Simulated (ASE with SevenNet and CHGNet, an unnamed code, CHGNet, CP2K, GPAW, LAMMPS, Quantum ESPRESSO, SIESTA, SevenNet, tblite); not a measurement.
# Machine-learned potentials runs on amorphous Hg30S21Se9 (60 atoms)

Wanted: machine-learned potentials inputs and outputs for amorphous Hg30S21Se9 (60 atoms), checked against a plane-wave reference.

Method: the method is named at each step, in ASE with SevenNet and CHGNet.

### 1. The structure

The cell holds 60 atoms: 30 Hg, 21 S and 9 Se. Its edges and angles: a = 11.895 Å, b = 11.895 Å, c = 11.895 Å, α = 90.0°, β = 90.0°, γ = 90.0°. 60 atoms (30 Hg, 21 S, 9 Se) placed at random at 7.3 g/cm³, melted at 2500 K for 10 ps at fixed volume with the Stillinger-Weber II-VI potential (Zhou et al., Phys. Rev. B 88, 085309 (2013)). Quenched from 2500 K to 300 K at 3 K/ps and fixed volume, held 5 ps, then minimised at fixed cell.

The yardstick, on the same geometry:

```
method                 : Kohn-Sham DFT, PBE, SSSP efficiency 1.3.0 pseudopotentials, plane waves (Quantum ESPRESSO 7.5); sssp-pbe-1.3.0-efficiency, cutoffs 45/360 Ry, Γ point
r.m.s. force component : 0.4116 eV/Å
longest force          : 1.594 eV/Å
pressure               : -0.0453 GPa
time                   : 6.6 min on 4 MPI ranks of Arm Neoverse V1, shared host
CPU time               : 26 min
```

### 2. SevenNet l3i5 potential

Method: machine-learned interatomic potential SevenNet l3i5, trained on PBE(+U) plane-wave data.

Input file run.py:

```python
import numpy as np
from ase.io import read
import mlip  # loads the published weights by name

atoms = read("structure.xyz")
atoms.calc = mlip.calc("7net-l3i5")
energy = atoms.get_potential_energy()
forces = atoms.get_forces()
print(f"energy {energy:.6f} eV")
print("forces (eV/A)")
for i, (a, f) in enumerate(zip(atoms, forces)):
    print(f"{i:4d} {a.symbol:2s} {f[0]:10.5f} {f[1]:10.5f} {f[2]:10.5f}")
stress = -atoms.get_stress(voigt=False) * 160.21766
print("stress (GPa, compression positive)")
for row in stress:
    print(" ".join(f"{x:10.4f}" for x in row))
```

Input file structure.xyz:

```xyz
60
Lattice="11.89490 0.00000 0.00000 0.00000 11.89490 0.00000 0.00000 0.00000 11.89490" Properties=species:S:1:pos:R:3 pbc="T T T"
Hg 0.83276 9.35986 2.53980
Hg 0.79327 8.09983 11.57005
Hg 11.37628 5.57776 9.04072
Hg 5.98076 11.54804 1.72500
Hg 8.80020 7.82673 8.88394
Hg 8.66056 10.01313 6.26730
Hg 6.15050 7.40136 3.16678
Hg 9.41600 1.40384 11.68638
Hg 5.12266 7.36996 11.20916
Hg 3.81065 3.01191 2.96897
Hg 5.10267 11.15504 4.70550
Hg 8.93723 5.25992 0.05495
Hg 5.26516 7.16454 7.00443
Hg 0.83895 0.70763 5.71847
Hg 10.32144 6.74274 3.95137
Hg 10.14207 3.25873 6.25577
Hg 9.15753 9.14456 0.66718
Hg 0.13049 3.55087 2.25765
Hg 1.53111 5.09459 5.32261
Hg 1.79351 2.47188 9.73157
Hg 9.44324 0.22862 3.60606
Hg 4.97492 2.75355 10.95925
Hg 7.27088 4.10778 8.85920
Hg 7.63272 3.53302 3.27169
Hg 11.31812 11.07927 8.77463
Hg 1.68313 11.83804 0.65553
Hg 0.54871 8.15752 6.31512
Hg 3.53136 10.67805 8.76559
Hg 7.02989 0.90592 7.97113
Hg 4.83314 3.15536 6.60333
S 11.14112 2.04616 4.22174
S 7.47487 3.23494 5.88631
S 11.23461 10.38449 6.15716
S 5.65591 4.91842 2.39777
S 5.19165 8.74085 9.01931
S 10.95925 5.76106 6.39506
S 6.34343 5.05569 11.38687
S 9.74228 4.76058 2.44619
S 7.63438 10.30622 8.67376
S 7.93426 1.32307 1.92019
S 10.21665 9.67329 3.06389
S 7.77617 6.15442 7.11125
S 2.74844 6.44953 11.81152
S 4.65412 8.55933 4.90082
S 2.24766 5.10374 2.52077
S 1.92614 4.97266 9.45062
S 8.16204 7.93568 4.72132
S 7.42063 0.19353 5.35532
S 10.23806 7.26909 11.00124
S 3.48437 5.27574 7.02156
S 1.97907 7.70159 4.16345
Se 6.50377 8.94508 1.05222
Se 0.18390 2.04081 0.06055
Se 1.44142 10.37104 10.34333
Se 3.45452 1.35923 5.14228
Se 4.33379 1.40407 8.66948
Se 3.99086 1.24361 1.01345
Se 9.68126 3.55705 9.88918
Se 9.30300 10.92392 10.54090
Se 11.68507 1.75652 8.12101
```

Run with:

```console
OMP_NUM_THREADS=1 python run.py > output.txt
```

Log:

```text
energy -120.216736 eV
forces (eV/A)
   0 Hg    0.24774    0.26754   -0.30342
   1 Hg    0.60425   -0.45175    0.24002
   2 Hg    0.47080   -0.35551    0.04075
   3 Hg    0.06866   -0.57239   -0.07348
   4 Hg   -0.44814   -0.62740   -0.56196
   5 Hg   -0.42478   -0.26322   -0.24400
   6 Hg   -0.30025   -0.58092    0.16794
   7 Hg    0.09473    0.18025    0.08343
   8 Hg   -0.59024    0.07850   -0.30444
   9 Hg   -0.31575    0.56038    0.19129
  10 Hg    0.05864   -0.73045    0.09778
  11 Hg   -0.13438   -0.46840    0.20292
  12 Hg    0.27255   -0.00787   -0.05087
  13 Hg    0.30572    0.23938    0.22083
  14 Hg   -0.59421    0.21218    0.06758
  15 Hg   -0.35517   -0.06849    0.06678
  16 Hg    0.19876    0.21507    0.73397
  17 Hg    0.78654    0.42117   -0.17280
  18 Hg    0.15553    0.17772   -0.37514
  19 Hg   -0.07954    0.34462   -0.14289
  20 Hg    0.34583   -0.36393   -0.01857
  21 Hg    0.35149    0.51875   -0.02440
  22 Hg   -0.09789    0.41482   -0.09546
  23 Hg   -0.57438    0.27333    0.39085
[...]
52 Se    0.04614   -0.03205    0.33742
  53 Se   -0.16541   -0.16944   -0.28858
  54 Se   -0.19975   -0.36660   -0.54311
  55 Se   -0.19046   -0.29900    0.39082
  56 Se    0.17091   -0.17903    0.06455
  57 Se   -0.30522    0.01820    0.31515
  58 Se   -0.48219   -0.03267   -0.77428
  59 Se    0.09416   -0.11033   -0.71788
stress (GPa, compression positive)
    0.2902    -0.1875     0.0778
   -0.1875     0.2207    -0.1554
    0.0778    -0.1554     0.6198
```

Banners, paths, timers and routine set-up lines are dropped from the logs unmarked, and long logs keep their key lines alone; longer cuts are marked.

Against the reference:

```
r.m.s. force component                  : 0.3878 eV/Å
r.m.s. difference of force components   : 145.9 meV/Å
longest difference of force vectors     : 565.6 meV/Å
force difference over r.m.s. force      : 35.44 %
slope of forces against the reference's : 0.8811
correlation of force components         : 0.9351
pressure                                : 0.3769 GPa
pressure difference                     : 0.4222 GPa
```

Length of the force difference by element (eV/Å):

| element | atoms | mean | most |
| --- | --- | --- | --- |
| Hg | 30 | 0.18 | 0.41 |
| S | 21 | 0.28 | 0.57 |
| Se | 9 | 0.22 | 0.49 |

Local excerpt of 9 atoms (numbers count through the whole input) about S46, which has 2 bonded neighbours where the commonest count for S is 3; x, y, z are measured from there.

| atom | x | y | z | distance (Å) | bonds | Fx | Fy | Fz (eV/Å) |
| --- | --- | --- | --- | --- | --- | --- | --- | --- |
| S46 | 0.00 | 0.00 | 0.00 | 0.00 | 2 | 0.11 | 0.72 | 0.33 |
| Hg20 | -0.13 | -2.50 | 0.28 | 2.52 | 4 | -0.08 | 0.34 | -0.14 |
| Hg3 | -2.44 | 0.61 | -0.41 | 2.55 | 4 | 0.47 | -0.36 | 0.04 |
| S50 | 1.56 | 0.30 | -2.43 | 2.90 | 3 | 0.13 | -0.44 | -0.19 |
| S43 | 0.82 | 1.48 | 2.36 | 2.90 | 2 | -0.42 | -0.04 | -0.17 |
| Hg2 | -1.13 | 3.13 | 2.12 | 3.94 | 3 | 0.60 | -0.45 | 0.24 |
| Hg22 | 3.05 | -2.22 | 1.51 | 4.06 | 3 | 0.35 | 0.52 | -0.02 |
| Se60 | -2.14 | -3.22 | -1.33 | 4.08 | 4 | 0.09 | -0.11 | -0.72 |
| Hg19 | -0.40 | 0.12 | -4.13 | 4.15 | 4 | 0.16 | 0.18 | -0.38 |

Atoms are counted from 1 here, from 0 in the log.

Forces lie 35 % from the reference's.

### 3. CHGNet 0.3.0 potential

Method: machine-learned interatomic potential CHGNet 0.3.0, trained on PBE(+U) plane-wave data.

run.py: that of step 2 with these lines changed.

```diff
@@ -5,3 +5,3 @@
 atoms = read("structure.xyz")
-atoms.calc = mlip.calc("7net-l3i5")
+atoms.calc = mlip.calc("chgnet-0.3.0")
 energy = atoms.get_potential_energy()
```

structure.xyz is that of step 2.

Log:

```text
CHGNet v0.3.0 initialized with 412,525 parameters
CHGNet will run on cpu
energy -140.457352 eV
forces (eV/A)
   0 Hg   -0.15919   -0.33212    0.69955
   1 Hg    0.68347   -0.71541    0.02990
   2 Hg    0.52615   -0.34556    0.00356
   3 Hg    0.16759   -0.33741   -0.23144
   4 Hg   -0.41314   -0.44318   -0.48195
   5 Hg   -0.22724   -0.37996   -0.24536
   6 Hg   -0.18948   -0.52461    0.22852
   7 Hg    0.05045    0.29779   -0.04426
   8 Hg   -0.50097   -0.17775   -0.15355
   9 Hg   -0.16100    0.69832    0.22155
  10 Hg    0.06027   -0.45000    0.35318
  11 Hg   -0.31073   -0.26190    0.05657
  12 Hg    0.29705   -0.04336   -0.12003
  13 Hg    0.21960    0.05486    0.05613
  14 Hg   -0.55079    0.32268   -0.04105
  15 Hg   -0.19215   -0.05365    0.06546
  16 Hg    0.08613    0.09600    0.52948
  17 Hg    0.72011    0.40453   -0.09915
  18 Hg    0.38896    0.25568   -0.48861
  19 Hg   -0.11449    0.42206   -0.11069
  20 Hg    0.33264   -0.43059   -0.12321
  21 Hg    0.28809    0.35087    0.01056
  22 Hg    0.34552    0.72736   -0.17374
  23 Hg   -0.61092    0.31120    0.32398
[...]
52 Se   -0.05235   -0.13163    0.21551
  53 Se    0.15287   -0.14225    0.00018
  54 Se   -0.20098   -0.25382   -0.26800
  55 Se    0.17694   -0.30881    0.35962
  56 Se    0.18290   -0.15600   -0.20391
  57 Se   -0.41255    0.16392    0.22351
  58 Se    0.07060    0.05580    0.06278
  59 Se    0.07066   -0.14841   -0.52688
stress (GPa, compression positive)
   -0.2654     0.0752     0.0228
    0.0752    -0.2742    -0.0501
    0.0228    -0.0501     0.1458
```

Compared with the plane-wave run:

* r.m.s. force component: 0.3375 eV/Å
* r.m.s. difference of force components: 254.3 meV/Å
* longest difference of force vectors: 1238 meV/Å
* force difference over r.m.s. force: 61.78 %
* slope of forces against the reference's: 0.6453
* correlation of force components: 0.787
* pressure: -0.1313 GPa
* pressure difference: -0.086 GPa

Against the first run (35 %), the force difference from the reference is 62 %.

### 4. CHGNet r2SCAN potential

Method: machine-learned interatomic potential CHGNet r2SCAN, trained on r2SCAN plane-wave data.

run.py: that of step 3 with these lines changed.

```diff
@@ -5,3 +5,3 @@
 atoms = read("structure.xyz")
-atoms.calc = mlip.calc("chgnet-0.3.0")
+atoms.calc = mlip.calc("chgnet-r2scan")
 energy = atoms.get_potential_energy()
```

structure.xyz is that of step 3.

Log:

```text
CHGNet vr2scan initialized with 412,525 parameters
CHGNet will run on cpu
energy -1783.244873 eV
forces (eV/A)
   0 Hg   -0.09272   -0.29553    0.48909
   1 Hg    0.61289   -0.47265    0.03623
   2 Hg    0.41009   -0.32077    0.00683
   3 Hg    0.04713   -0.20829   -0.13803
   4 Hg   -0.27509   -0.35966   -0.33482
   5 Hg   -0.16061   -0.18715   -0.18465
   6 Hg   -0.14468   -0.22949    0.16724
   7 Hg    0.08151    0.13120   -0.07012
   8 Hg   -0.45232   -0.16978   -0.06713
   9 Hg   -0.14581    0.55234    0.05009
  10 Hg    0.03238   -0.27308    0.21624
  11 Hg   -0.14560   -0.17393   -0.03234
  12 Hg    0.17410   -0.01218   -0.08245
  13 Hg    0.09833    0.06366    0.04996
  14 Hg   -0.43054    0.20809    0.00980
  15 Hg   -0.13209    0.01449   -0.01676
  16 Hg   -0.01853    0.06267    0.30109
  17 Hg    0.48931    0.34484   -0.07243
  18 Hg    0.31638    0.23364   -0.35342
  19 Hg   -0.08988    0.36621   -0.09016
  20 Hg    0.13184   -0.20534   -0.10632
  21 Hg    0.10938    0.16697    0.02840
  22 Hg    0.29532    0.51056   -0.13757
  23 Hg   -0.43732    0.26781    0.18472
[...]
52 Se    0.00391   -0.14031    0.18398
  53 Se    0.07743   -0.03793   -0.01240
  54 Se   -0.11209   -0.11485   -0.18252
  55 Se    0.19851   -0.13709    0.24434
  56 Se    0.14967   -0.03372   -0.11955
  57 Se   -0.35488    0.24807    0.14659
  58 Se    0.01436    0.05594   -0.01057
  59 Se    0.14067   -0.19616   -0.35134
stress (GPa, compression positive)
   -1.2698     0.1469    -0.0126
    0.1469    -1.3352    -0.0103
   -0.0126    -0.0103    -0.9217
```

Compared with the plane-wave run:

- r.m.s. force component: 0.263 eV/Å
- r.m.s. difference of force components: 290.8 meV/Å
- longest difference of force vectors: 1247 meV/Å
- force difference over r.m.s. force: 70.63 %
- slope of forces against the reference's: 0.4546
- correlation of force components: 0.7116
- pressure: -1.176 GPa
- pressure difference: -1.13 GPa

Against the first run (35 %), the force difference from the reference is 71 %; this potential was trained at another functional than the reference's, which explains only part of so large a difference.

### 5. Side by side

Differences are against the plane-wave reference, forces as r.m.s. over components; share is that over the reference's r.m.s. force, slope the least-squares factor from reference forces to these. Total energies of different programs have different zeros and aren't compared.

| run | Δ force, r.m.s. (meV/Å) | share (%) | slope | Δ pressure (GPa) | cores | CPU time | memory (GiB) |
| --- | --- | --- | --- | --- | --- | --- | --- |
| reference | - | - | - | - | 4 | 26 min | 4.1 |
| SevenNet l3i5 potential | 146 | 35.4 | 0.881 | 0.422 | 1 | - | - |
| CHGNet 0.3.0 potential | 254 | 61.8 | 0.645 | -0.086 | 1 | - | - |
| CHGNet r2SCAN potential | 291 | 70.6 | 0.455 | -1.13 | 1 | - | - |

CPU time is summed over cores on a shared host, where runs went side by side, so it is rough. Memory under MPI is the largest rank's times the ranks.

### 6. Results

| Item | Value |
| --- | --- |
| nearest in forces | SevenNet l3i5 potential, 35 % |

In words: Machine-learned potentials differ by 35 % (SevenNet l3i5 potential) to 71 % (CHGNet r2SCAN potential); they were trained on other programs' data, some at another functional. Among those trained on PBE data the slope goes as low as 0.65, with a correlation of 0.79, so directions differ as well as sizes. The reference's pressure holds the uncorrected Pulay stress of its 45 Ry basis, so small pressure differences, and their order, may be the reference's own error. Machine-learned potentials mimic data converged in k, so the reference's own k-point error enters their differences. The quench rate of 3 K/ps is many orders above laboratory rates, so the cell is likely richer in defects and strain than a real sample. The network of bonds at the start is that of the classical potential that made the cell, and needn't be the one that DFT or experiment would give. The electronic-structure runs sample only Γ, in a cell whose shortest periodic width is 12 Å, which is coarse for a cell with partly filled levels. Spin–orbit coupling is left out, which matters for the levels of the heavy elements.

[Also dropped from logs without a mark: logging warnings of Python, and SIESTA's first energy breakdown and zero terms.]

[Logs are printed without paths, hosts, clocks, repeated set-up lines and the standing remarks that a program may print on its own settings, such as how far it seeks lower states.]

[Hosts, paths, dates, database ids (printed as entryN), source tags and the programs' standing remarks are cut or masked in the printed files.]
